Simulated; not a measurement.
# Optical response of Li2HfF6, part 2 of 2

What colour and refractive index does Li2HfF6 have at this level of theory?

DFT, r2SCAN, plane-wave PAW, default files, scalar-relativistic, independent-particle optical response without local fields.

So far. Step 2 (Ground state and bands): There is a gap, 8.27 eV on the path, so no carriers' term is needed. The cell is left with a pressure of -1.4 GPa and forces up to 0.05 eV/Å, as it stands unrelaxed at this level.

### 3. Spectrum (continued)

The Re ε by photon energy:

```
photon energy (eV)  E ∥ x or y  E ∥ z
               0.0        2.33   2.35
               0.5        2.33   2.35
               1.0        2.34   2.36
               1.5        2.35   2.37
               2.0        2.36   2.38
               2.5        2.38   2.40
               3.0        2.40   2.42
               3.5        2.43   2.45
               4.0        2.46   2.49
               4.5        2.50   2.53
               5.0        2.56   2.59
               5.5        2.63   2.66
               6.0        2.71   2.75
               6.5        2.83   2.88
               7.0        2.99   3.05
               7.5        3.25   3.34
               8.0        3.73   3.94
               8.5        5.68   6.25
               9.0        3.22   2.66
               9.5        1.55   1.71
              10.0        1.70   1.78
              10.5        1.91   1.90
              11.0        2.30   2.17
              11.5        2.58   2.49
              12.0        2.97   2.94
              12.5        3.09   3.76
              13.0        2.36   2.05
              13.5        1.24  0.926
              14.0       0.318  0.462
```

Reflectivity at normal incidence against photon energy; read off at these points:

```
photon energy (eV)  E ∥ x or y (%)  E ∥ z (%)
              0.00            4.34       4.42
              0.50            4.35       4.43
              1.00            4.37       4.45
              1.50            4.41       4.49
              2.00            4.46       4.55
              2.50            4.54       4.63
              3.00            4.63       4.73
              3.50            4.76       4.85
              4.00            4.90       5.01
              4.50            5.09       5.20
              5.00            5.32       5.44
              5.50            5.61       5.75
              6.00            5.98       6.14
              6.50            6.46       6.66
              7.00            7.15       7.40
              7.50            8.18       8.56
              8.00            10.1       10.9
              8.50            16.9       20.5
              9.00            22.1       16.6
              9.10            22.9       16.2
              9.50            10.4       10.1
             10.00            5.70       8.10
             10.50            5.24       5.62
             11.00            5.87       5.34
             11.50            7.23       6.85
             12.00            8.74       8.30
             12.50            13.4       15.1
             13.00            15.5       17.0
             13.50            16.2       17.8
             13.60            17.0       18.1
             13.80            18.6       15.9
             14.00            17.4       15.3
```

The refractive index n and extinction k by photon energy:

```
photon energy (eV)  n, E ∥ x or y  k, E ∥ x or y  n, E ∥ z  k, E ∥ z
                 0           1.53              0      1.53         0
                 1           1.53              0      1.53         0
                 2           1.54              0      1.54         0
                 3           1.55              0      1.56         0
                 4           1.57              0      1.58         0
                 5           1.60              0      1.61         0
                 6           1.65              0      1.66         0
                 7           1.73              0      1.75         0
                 8           1.93              0      1.98         0
                 9           2.10           1.08      1.85     0.869
                10           1.38          0.437      1.44     0.558
                11           1.55          0.296      1.50     0.296
                12           1.75          0.324      1.74     0.288
                13           1.75          0.846      1.72     0.948
                14           1.12          0.963      1.12     0.891
```

Table of loss function −Im 1/ε at q → 0 by energy loss; read off at these points:

```
energy loss (eV)  E ∥ x or y   E ∥ z
            8.00           0       0
            8.50      0.0177  0.0542
            9.00       0.147   0.184
            9.35       0.357   0.282
            9.50       0.313   0.290
           10.00       0.276   0.280
           10.10       0.255   0.300
           10.50       0.219   0.231
           11.00       0.149   0.162
           11.50       0.137   0.142
           12.00       0.113   0.104
           12.50       0.156   0.122
           13.00       0.207   0.220
           13.50       0.298   0.313
           14.00       0.455   0.475
```

At chosen wavelengths:

```
wavelength (nm)  n xy   k xy  R (%) xy     1/α xy   n z    k z  R (%) z      1/α z
           1550  1.53  0.000       4.4  over 1 mm  1.53  0.000      4.4  over 1 mm
           1064  1.53  0.000       4.4  over 1 mm  1.54  0.000      4.5  over 1 mm
            532  1.54  0.000       4.5  over 1 mm  1.55  0.000      4.6  over 1 mm
            365  1.56  0.000       4.7  over 1 mm  1.56  0.000      4.8  over 1 mm
            308  1.57  0.000       4.9  over 1 mm  1.58  0.000      5.0  over 1 mm
            248  1.60  0.000       5.3  over 1 mm  1.61  0.000      5.4  over 1 mm
            193  1.68  0.000       6.4  over 1 mm  1.69  0.000      6.6  over 1 mm
```

Through 1 µm of it, D65 light comes out colourless (x = 0.313, y = 0.329; 91 % transmitted).

The f-sum over the summed bands holds 26.6 of the cell's 74 electrons outside the frozen cores, 38 of which lie in bands more than 12 eV below the Fermi level, whose transitions come at higher energies. Up to 14 eV the strength has a mean oscillator energy of 11.1 eV, and these transitions give 47 % of ε∞ − 1 along x; the rest comes from higher ones.

### 4. Outcome

```json
{"gap on the path": "8.27 eV", "least direct gap on the path": "8.38 eV", "electronic dielectric constant ε∞, mean over x, y and z (by symmetry where fewer were run) (independent particles)": "2.34", "absorption onset, first axis (α over 10⁴ cm⁻¹, or the direct gap if that lies higher)": "8.38 eV", "main peak of Im epsilon, first axis": "9.04 eV"}
```

What this shows: At this level (r2SCAN, independent particles) Li2HfF6 has a mean ε∞ = 2.34 and n = 1.53 at 1550 nm (E ∥ x); absorption sets in near 8.4 eV, and Im ε peaks at 9.0 eV (E ∥ x). The gap is indirect (8.27 eV), so absorption without phonons can begin only at the direct gap of 8.38 eV. Absorption passes 10⁴ cm⁻¹ from the direct gap on, 8.38 eV, in the ultraviolet, so the visible is passed. Distinct maxima of Im ε, read by a parabola through the highest points, lie at 9.04 eV (4.6) and 13.23 eV (3.2) for E ∥ x or y. The static values by axis are 2.33 (xy), 2.35 (z). The f-sum over the summed bands holds 26.6 of the cell's 74 electrons outside the frozen cores, 38 of which lie in bands more than 12 eV below the Fermi level, whose transitions come at higher energies. Up to 14 eV the strength has a mean oscillator energy of 11.1 eV, and these transitions give 47 % of ε∞ − 1 along x; the rest comes from higher ones. Through 1 µm of it, D65 light comes out colourless (x = 0.313, y = 0.329; 91 % transmitted). Excitons and phonon-assisted transitions are missing, and so are local fields; r2SCAN gaps are as a rule too small, which pulls the onset down and ε∞ up. In the base run ε includes the program's bounded estimate of what the bands above those summed add. Spin-orbit coupling is left out although heavy atoms are present.

Wall times of the underlying runs (r2SCAN, Li2HfF6, 9 atoms, k-mesh 6×6×5, cutoff 500 eV), all on 4 threads of AMD EPYC (Zen 3), shared host:

| run | dense mesh | wall time |
| --- | --- | --- |
| SCF and bands | – | 17 s |
| SCF and optical response | 6×6×5 | 2.5 min |

[Logs are printed without paths, hosts, clocks, repeated set-up lines and the standing remarks that a program may print on its own settings, such as how far it seeks lower states.]

[Hosts, paths, dates, database ids (printed as entryN), source tags and the programs' standing remarks are cut or masked in the printed files.]
